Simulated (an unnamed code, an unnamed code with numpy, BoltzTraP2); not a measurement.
# Carriers in LaN, part 3 of 3

Wanted: the gap, valleys, effective masses and constant-relaxation-time transport of LaN.

unnamed code; DFT LDA, scalar-relativistic, plane waves, PAW.

So far, gap on the ground-state mesh (eV): step 2 (a first look on a coarse mesh) 0.978; step 3 (relaxation) 0.926; step 5 (band mesh and path) 0.926; step 8 (effective masses) 0.926.

## 9. Transport from the interpolated bands

The bands are interpolated by star functions and summed on a fine mesh. With rigid bands and one relaxation time τ, the Seebeck coefficient is free of τ and the conductivities scale with it.

This step: DFT LDA, scalar-relativistic, plane waves, PAW (unnamed code with numpy post-processing).

Numbers from this step:

```
hole density-of-states mass at 300 K     : 2.71 m_e, all valleys
electron density-of-states mass at 300 K : 0.429 m_e, all valleys; rough where light
gap used                                 : 0.9263 eV
```

Rigid bands, constant relaxation time; rows that the mesh does not resolve are left out; y agrees with x. Transport, by row, the first 40 of 48 rows:

```csv
T (K),"doping (cm^-3, + holes)",mu - E_VBM (eV),S x (uV/K),S z (uV/K),sigma/tau x (1/(Ω m s)),sigma/tau z (1/(Ω m s)),kappa_e/tau x (W/(m K s)),kappa_e/tau z (W/(m K s)),S² sigma/tau x (W/(m K² s)),S² sigma/tau z (W/(m K² s)),"R_H, B along z (cm³/C)",Lorenz number (1e-8 V²/K²),conductivity mass (m_e),minority/majority carriers,mean S with tau ~ 1/DOS (uV/K)
300,-1.00e21,1.366,-63.9,-76.5,4.18e19,3.71e19,3.05e14,2.93e14,1.71e11,2.17e11,-0.00681,2.5,0.7,1.30e-24,30.2
300,-3.00e20,1.246,-51.2,-43.8,1.53e19,1.41e19,1.31e14,1.20e14,4.00e10,2.70e10,-0.0209,2.85,0.568,4.40e-22,19.4
300,-1.00e20,1.095,-62.9,-58.6,5.68e18,5.70e18,3.95e13,3.93e13,2.24e10,1.96e10,-0.0625,2.31,0.496,4.50e-19,-32.3
300,-3.00e19,0.9986,-121.8,-116.6,1.79e18,1.91e18,1.13e13,1.18e13,2.66e10,2.60e10,-0.208,2.08,0.462,6.20e-17,-82.6
300,-1.00e19,0.9477,-197.6,-192.3,6.07e17,6.64e17,3.59e12,3.80e12,2.37e10,2.45e10,-0.625,1.95,0.45,1.30e-15,-151.2
300,-3.00e18,0.908,-293.6,-288.1,1.83e17,2.02e17,1.05e12,1.12e12,1.58e10,1.68e10,-2.09,1.88,0.446,2.10e-14,-243.5
300,-1.00e18,0.8771,-385.9,-380.4,6.11e16,6.79e16,3.46e11,3.70e11,9.10e9,9.82e9,-6.27,1.86,0.445,2.10e-13,-334.6
300,-1.00e17,0.8164,-583.2,-577.7,6.12e15,6.80e15,3.45e10,3.69e10,2.08e9,2.27e9,-62.7,1.85,0.444,2.20e-11,-531.3
300,1.00e17,0.1814,822,800.2,1.79e15,2.33e15,9.73e9,1.21e10,1.21e9,1.49e9,61.9,1.78,1.43,2.20e-11,787
300,1.00e18,0.1218,623.6,601.8,1.79e16,2.33e16,9.74e10,1.21e11,6.96e9,8.43e9,6.19,1.78,1.43,2.20e-13,588.6
300,3.00e18,0.0932,528.9,507.3,5.38e16,6.98e16,2.93e11,3.63e11,1.50e10,1.80e10,2.06,1.78,1.43,2.40e-14,494.1
300,1.00e19,0.0614,425.3,403.9,1.80e17,2.32e17,9.82e11,1.21e12,3.25e10,3.79e10,0.619,1.79,1.43,2.10e-15,390.8
300,3.00e19,0.0311,331,310.4,5.46e17,6.96e17,3.00e12,3.69e12,5.98e10,6.70e10,0.206,1.81,1.42,2.20e-16,297.5
300,1.00e20,-0.0067,228.7,211,1.88e18,2.30e18,1.06e13,1.28e13,9.84e10,1.02e11,0.0611,1.86,1.39,1.50e-17,198.3
300,3.00e20,-0.0549,140,128.9,6.08e18,6.87e18,3.62e13,4.15e13,1.19e11,1.14e11,0.0199,2,1.33,7.70e-19,116
300,1.00e21,-0.1554,63.3,59.8,2.25e19,2.34e19,1.51e14,1.56e14,9.03e10,8.36e10,0.00562,2.23,1.24,4.70e-21,46.3
600,-1.00e21,1.336,-104.1,-125.2,3.78e19,3.63e19,5.20e14,6.02e14,4.09e11,5.69e11,-0.00713,2.45,0.756,1.60e-12,44.7
600,-3.00e20,1.205,-114.1,-114.6,1.43e19,1.34e19,2.62e14,2.78e14,1.86e11,1.77e11,-0.0219,3.18,0.602,7.00e-11,-0.1
600,-1.00e20,1.074,-134,-127.7,5.43e18,5.37e18,8.77e13,8.84e13,9.75e10,8.76e10,-0.0634,2.71,0.521,2.60e-9,-64.6
600,-3.00e19,0.9671,-206.3,-198.7,1.71e18,1.76e18,2.39e13,2.41e13,7.30e10,6.96e10,-0.21,2.31,0.488,6.90e-8,-144.1
600,-1.00e19,0.8953,-291.4,-283.5,5.80e17,6.06e17,7.68e12,7.76e12,4.92e10,4.87e10,-0.629,2.18,0.479,8.30e-7,-228.9
600,-3.00e18,0.8275,-391.7,-383.7,1.75e17,1.84e17,2.27e12,2.30e12,2.68e10,2.71e10,-2.1,2.14,0.475,1.00e-5,-328.7
600,-1.00e18,0.7691,-485.3,-477.3,5.84e16,6.15e16,7.58e11,7.67e11,1.37e10,1.40e10,-6.29,2.13,0.474,9.50e-5,-422.2
600,-1.00e17,0.6498,-675.9,-667.6,5.92e15,6.24e15,1.22e11,1.27e11,2.70e9,2.78e9,-61.8,3.42,0.472,0.0095,-618.7
600,1.00e17,0.409,840.9,830.9,2.12e15,2.38e15,1.50e11,1.57e11,1.50e9,1.65e9,50.4,11.5,1.29,0.0095,417.7
600,1.00e18,0.2904,695.1,681.3,2.04e16,2.30e16,2.27e11,2.50e11,9.86e9,1.07e10,5.85,1.84,1.32,9.70e-5,655.6
600,3.00e18,0.2334,601,587.2,6.12e16,6.90e16,6.45e11,7.13e11,2.21e10,2.38e10,1.95,1.74,1.32,1.10e-5,566.1
600,1.00e19,0.1706,497.3,483.6,2.04e17,2.30e17,2.14e12,2.37e12,5.05e10,5.38e10,0.585,1.74,1.32,9.50e-7,463.1
600,3.00e19,0.1123,402.8,389.4,6.15e17,6.90e17,6.47e12,7.13e12,9.98e10,1.05e11,0.195,1.74,1.32,1.00e-7,368.9
600,1.00e20,0.0447,299.6,287.2,2.07e18,2.30e18,2.21e13,2.41e13,1.86e11,1.90e11,0.058,1.76,1.31,8.40e-9,266.5
600,3.00e20,-0.0277,206.9,196.9,6.40e18,6.89e18,7.02e13,7.51e13,2.74e11,2.67e11,0.019,1.83,1.29,6.90e-10,175.5
600,1.00e21,-0.1448,113.9,107.4,2.24e19,2.28e19,2.68e14,2.76e14,2.90e11,2.63e11,0.00539,2.01,1.25,2.10e-11,83.7
900,-1.00e21,1.294,-133.6,-163.5,3.32e19,3.47e19,6.28e14,8.12e14,5.92e11,9.26e11,-0.00769,2.28,0.837,2.70e-8,24.7
900,-3.00e20,1.148,-170.4,-185.3,1.26e19,1.24e19,3.11e14,3.82e14,3.64e11,4.27e11,-0.0237,2.98,0.676,5.90e-7,-33
900,-1.00e20,1.022,-214.6,-219.1,4.77e18,4.76e18,1.23e14,1.46e14,2.20e11,2.28e11,-0.068,3.05,0.591,8.90e-6,-103.4
900,-3.00e19,0.9044,-293.3,-293.3,1.52e18,1.54e18,3.82e13,4.43e13,1.31e11,1.32e11,-0.222,2.93,0.555,1.40e-4,-193.2
900,-1.00e19,0.8108,-379.3,-377.9,5.16e17,5.26e17,1.33e13,1.53e13,7.43e10,7.51e10,-0.661,2.98,0.543,0.0014,-282.8
900,-3.00e18,0.7154,-470.6,-468.5,1.59e17,1.62e17,5.81e12,6.51e12,3.52e10,3.56e10,-2.14,4.2,0.536,0.015,-382.6
900,-1.00e18,0.6374,-499.4,-495.1,6.13e16,6.27e16,6.56e12,7.05e12,1.53e10,1.54e10,-5.27,12.1,-,0.11,-462
900,-1.00e17,0.5629,-293.5,-281.6,2.96e16,3.06e16,1.12e13,1.18e13,2.55e9,2.42e9,-7.91,42.5,-,0.77,-506.9
```

Mean of the diagonal. Seebeck coefficient against p-type doping:

```csv
p-type doping (cm^-3),300 K (μV/K),600 K (μV/K),900 K (μV/K)
1.0e17,815,838,-152
1.0e18,616,690,407
3.0e18,522,596,586
1.0e19,418,493,532
3.0e19,324,398,442
1.0e20,223,295,339
3.0e20,136,204,246
1.0e21,62.2,112,150
```

The density of states has structure finer than the step of the table below, so its rows give means over 0.2 eV, whole bins alone (the curve runs from -1.5 to 2.42 eV). Peaks (eV: height): -1.34: 6.18, 1.86: 4.67, 2.20: 4.28.

Density of states against energy, zero at the valence-band maximum; means over each step:

energy (eV), density of states (states/eV/cell) and a bar:
```
     -1.4       5.64 ##############################
     -1.2       4.51 ########################
     -1.0       3.58 ###################
     -0.8       2.50 #############
     -0.6       1.77 #########
     -0.4       1.31 #######
     -0.2       0.76 ####
      0.0       0.23 #
      0.2       0.00 
      0.4       0.00 
      0.6       0.00 
      0.8       0.00 
      1.0       0.04 
      1.2       0.13 #
      1.4       1.25 #######
      1.6       2.69 ##############
      1.8       3.82 ####################
      2.0       3.76 ####################
      2.2       4.13 ######################
```

The hot, lightly doped rows show conduction by both carriers. Its onset is set by the gap, which a semilocal level does not get right.

Settings: bands on 18×18×10 points, 1439 star functions (5 a point), sums on 105×105×63; no shift of the gap.

The thermal density-of-states mass of electrons, 0.43 mₑ, agrees with 0.42 mₑ from the curvature and the valley count.

## 10. BoltzTraP2

BoltzTraP2 reads the same dense bands, as an independent check.

This step: DFT LDA, scalar-relativistic, plane waves, PAW; rigid bands, constant relaxation time (BoltzTraP2 26.3.1).

On the command line:

```bash
btp2 -vv -n 2 interpolate -m 5 -e -0.1 -E 0.1 boltztrap.boltztrap
btp2 -vv -n 2 integrate interpolation.bt2 250:800:250
```

Numbers of over 12 decimals in the logs are rounded to 6 here.

The log of the run:

```text
[... loader messages cut ...]
INFO    │ successfully loaded a VASP calculation
INFO    │ Fermi energy: 0.385464
INFO    │ Number of independent second-order linear response tensors: 2
INFO    │ Nvalence (before BANDANA) = 32.0
INFO    │ BANDANA output
INFO    │ 10 0.264237 0.304489 True
INFO    │ 11 0.264237 0.305912 True
INFO    │ 12 0.280010 0.318289 True
INFO    │ 13 0.280010 0.331490 True
INFO    │ 14 0.284387 0.338050 True
INFO    │ 15 0.288956 0.368443 True
INFO    │ 16 0.402483 0.459789 True
INFO    │ 17 0.430994 0.467759 True
INFO    │ 18 0.451092 0.487385 True
INFO    │ 19 0.473322 0.492228 True
INFO    │ 20 0.481948 0.497755 True
INFO    │ Nvalence (after BANDANA chops off low and high lying bands) = 12.0
INFO    │ there are 222 irreducible k points in the input
INFO    │ 1110 irreducible k points have been requested
INFO    │ 24 unique rotations
INFO    │ 26640 total k points in the sphere
INFO    │ 1355 irreducible k points have been generated
INFO    │ the interpolation took 0.179 s
INFO    │ about to save the results to <dir>
INFO    │ saving the results took 0.0724 s
INFO    │ successfully loaded a BT2 calculation
INFO    │ Fermi energy: 0.385464
INFO    │ sucessfully loaded interpolation.bt2
INFO    │ rebuilding the bands took 0.533 s
INFO    │ computing the DOS took 0.29 s
INFO    │ smoothing the DOS took 0.00077 s
INFO    │ Temperatures: [250. 500. 750.]
INFO    │ Fermi level from DFT: 0.385464
INFO    │ Refined Fermi level: 0.385475
INFO    │ Intrinsic chemical potential for each T: [0.38547481 0.38547481 0.38547481]
INFO    │ Chemical potentials: [0.2860751  0.28647033 0.28686556 0.28726079 0.28765601 0.28805124
INFO    │  ...
INFO    │ computing the FD moments took 0.114 s
INFO    │ trace output file: interpolation.trace
INFO    │ conductivity/seebeck output file: interpolation.condtens
INFO    │ Hall coefficient output file: interpolation.halltens
INFO    │ JSON output file: interpolation.btj
```

The job ended after 3.9 s (2 threads of Intel Xeon 6975P-C (Granite Rapids), shared host; peak memory 0.58 GiB; 4.8 s of CPU time).

Resolved: 1.6 or more steps of the interpolation mesh to the thermal or Fermi wavevector, and some 400 points in the thermal shell; interpolated between the rows of .condtens and .halltens to the stated doping; y agrees with x. Transport, by row:

```csv
T (K),"doping (cm^-3, + holes)",mu - E_VBM (eV),S x (uV/K),S z (uV/K),sigma/tau x (1/(Ω m s)),sigma/tau z (1/(Ω m s)),kappa_e/tau x (W/(m K s)),kappa_e/tau z (W/(m K s)),"R_H xyz, B along z (cm³/C)",resolved by the mesh
250,-1.00e21,1.369,-53.5,-66.5,4.29e19,3.65e19,2.55e14,2.48e14,-0.00667,yes
250,-3.00e20,1.25,-47,-30.2,1.57e19,1.45e19,1.04e14,9.80e13,-0.0204,no
250,-1.00e20,1.097,-47.5,-49.2,5.80e18,5.67e18,3.13e13,3.27e13,-0.0614,no
250,-3.00e19,1.001,-102.8,-96.4,1.83e18,2.00e18,9.31e12,9.81e12,-0.205,no
250,-1.00e19,0.9537,-176.5,-179,6.18e17,6.72e17,3.08e12,3.18e12,-0.617,no
250,-1.00e18,0.8923,-359.6,-357.6,6.37e16,6.98e16,2.98e11,3.31e11,-6.05,no
250,1.00e18,0.0958,603.9,584,1.75e16,2.32e16,8.01e10,9.90e10,6.16,yes
250,1.00e19,0.0453,405.7,386.2,1.76e17,2.32e17,8.10e11,9.98e11,0.615,yes
250,3.00e19,0.0196,311.6,292.8,5.37e17,6.98e17,2.48e12,3.04e12,0.204,yes
250,1.00e20,-0.0135,210.2,193.3,1.86e18,2.33e18,8.86e12,1.06e13,0.0607,yes
250,3.00e20,-0.0577,123.6,112.2,6.09e18,6.93e18,3.05e13,3.51e13,0.0198,yes
250,1.00e21,-0.1563,53.2,51.8,2.25e19,2.34e19,1.29e14,1.32e14,0.00566,yes
500,-1.00e21,1.348,-92.4,-110.1,3.93e19,3.67e19,4.64e14,5.09e14,-0.00698,yes
500,-3.00e20,1.221,-95.2,-89.5,1.48e19,1.40e19,2.24e14,2.26e14,-0.0214,yes
500,-1.00e20,1.084,-107.3,-102,5.49e18,5.49e18,6.99e13,6.92e13,-0.0635,yes
500,-3.00e19,0.9804,-177.6,-170.3,1.74e18,1.83e18,1.87e13,1.89e13,-0.21,no
500,-1.00e19,0.916,-261.5,-255.4,5.93e17,6.31e17,5.99e12,6.02e12,-0.625,yes
500,-1.00e18,0.8087,-454.5,-448.9,5.99e16,6.41e16,5.87e11,5.91e11,-6.22,yes
500,1.00e18,0.2313,676,661.7,2.00e16,2.32e16,1.75e11,1.96e11,5.91,yes
500,1.00e19,0.1313,477.7,463.6,2.01e17,2.32e17,1.76e12,1.97e12,0.591,yes
500,3.00e19,0.0824,383.2,369.4,6.06e17,6.94e17,5.33e12,5.95e12,0.197,yes
500,1.00e20,0.0248,280.2,267.5,2.05e18,2.31e18,1.83e13,2.03e13,0.0586,yes
500,3.00e20,-0.039,188.1,178.1,6.36e18,6.93e18,5.92e13,6.39e13,0.0192,yes
500,1.00e21,-0.1495,98.5,92.8,2.24e19,2.30e19,2.33e14,2.35e14,0.00549,yes
750,-1.00e21,1.316,-119.2,-144.9,3.55e19,3.57e19,5.84e14,7.28e14,-0.00738,yes
750,-3.00e20,1.178,-144.4,-151,1.35e19,1.31e19,2.95e14,3.41e14,-0.0227,yes
750,-1.00e20,1.052,-175.2,-172.7,5.11e18,5.09e18,1.11e14,1.21e14,-0.0656,yes
750,-3.00e19,0.9403,-248.8,-243.1,1.63e18,1.66e18,3.23e13,3.46e13,-0.215,yes
750,-1.00e19,0.8577,-334.3,-328.1,5.53e17,5.71e17,1.06e13,1.12e13,-0.641,yes
750,-1.00e18,0.7037,-523.6,-517.2,5.63e16,5.84e16,1.35e12,1.43e12,-6.31,yes
750,1.00e18,0.3813,687.6,678.7,2.16e16,2.35e16,1.07e12,1.11e12,5.11,yes
750,1.00e19,0.2323,519.6,509.1,2.11e17,2.29e17,2.78e12,3.05e12,0.563,yes
750,3.00e19,0.1599,425.3,415,6.34e17,6.88e17,8.16e12,8.98e12,0.188,yes
750,1.00e20,0.0772,322.1,312.4,2.13e18,2.29e18,2.76e13,3.03e13,0.056,yes
750,3.00e20,-0.008,229,220.9,6.48e18,6.85e18,8.63e13,9.40e13,0.0184,yes
750,1.00e21,-0.1355,133.5,129,2.21e19,2.25e19,3.17e14,3.45e14,0.00522,yes
```

## 11. A request that does not fit

In this try the input is made faulty on purpose, to show what that does.

An input tried on the way.

This step: DFT LDA, scalar-relativistic, plane waves, PAW (unnamed code).

Contents of input.yaml:

```yaml
crystal:
  lattice:
    - [4.1008591589, -2.862e-07, 0.0]
    - [-2.0504293316, 3.5514483521, 0.0]
    - [0.0, 0.0, 5.7199832041]
  atoms:
    - { symbol: La, position: [0.3333333333, 0.6666666667, 0.9927336535] }
    - { symbol: La, position: [0.6666666667, 0.3333333333, 0.4927336535] }
    - { symbol: "N", position: [0.3333333333, 0.6666666667, 0.4172663465] }
    - { symbol: "N", position: [0.6666666667, 0.3333333333, 0.9172663465] }
kpoints:
  mp_grid: { grid: [10, 10, 6] }
hamiltonian:
  xc: lda
scf:
  occupations: { method: fixed }
output:
  forces: true
  stress: true
  eigenvalues: true
phonons:
  method: dfpt
  electron_phonon_deformation_potentials: {}
```

On the command line:

```bash
dft run input.yaml --threads 2 --pin off --max-ram 5120MiB --backend cpu --events-out ev --progress --plain --runs-dir out
```

The log of the run:

```text
Error: YAML parse error: error: line 23 column 43: missing field `window_half_width`
  --> <input>:23:43
   |
21 | phonons:
22 |   method: dfpt
23 |   electron_phonon_deformation_potentials: {}
   |                                           ^ missing field `window_half_width`
```

Wall time 0.02 s (2 threads); peak memory 0.031 GiB.

The input was rejected at the start.

The program's message: “Error: YAML parse error: error: line 23 column 43: missing field `window_half_width`
  --> <input>:23:43
   |
21 | phonons:
22 |   method: dfpt
23 |   electron_phonon_deformation_potentials: {}
   | …”

The fault put into the input: the export lacks its energy window, which has no default.

## 12. Results

| Quantity | Value |
| --- | --- |
| gap | 0.926 eV, indirect |
| valence-band maximum | K |
| conduction-band minimum | Γ |
| electron masses (mₑ) | 0.391, 0.443, 0.443 |
| hole masses (mₑ) | 1.21, 3.47, 3.5 |
| hole valleys | 2 |
| Seebeck coefficient at 300 K, n-type 1e19 cm⁻³ (x, y, z) | -198, -198, -192 µV/K |
| Seebeck coefficient at 300 K, p-type 1e19 cm⁻³ (x, y, z) | 425, 425, 404 µV/K |

What this shows: LaN has an indirect gap of 0.93 eV at this level, from K to Γ, with conductivity masses of 0.42 mₑ (from the curvature) for electrons and 2.1 mₑ for holes. The conduction valley is nearly isotropic. At 1e20 cm⁻³ and 300 K the power factor over τ is larger for holes, by a factor of 4.6; equal relaxation times are assumed, which favours heavy bands. At low doping and high temperature, carriers excited across this gap cut the Seebeck coefficient and raise the Lorenz number. Between 1e17 and 1e18 cm⁻³ the Seebeck coefficient of holes falls by 198 µV/K, the (k/e) ln 10 = 198 µV/K a decade of a non-degenerate gas. Semilocal functionals usually give gaps that are too small, and light masses that are too light along with them. Spin–orbit coupling is left out, which can shift and split bands of the heavier elements. Heavy hole masses rest on level differences of a few meV, which the changing plane-wave count disturbs at this cutoff; they can be off by a quarter.

[Launcher and loader lines and one remark on files are left out of these logs.]

[Logs are printed without paths, hosts, clocks, repeated set-up lines and the standing remarks that a program may print on its own settings, such as how far it seeks lower states.]

[Hosts, paths, dates, database ids (printed as entryN), source tags and the programs' standing remarks are cut or masked in the printed files.]
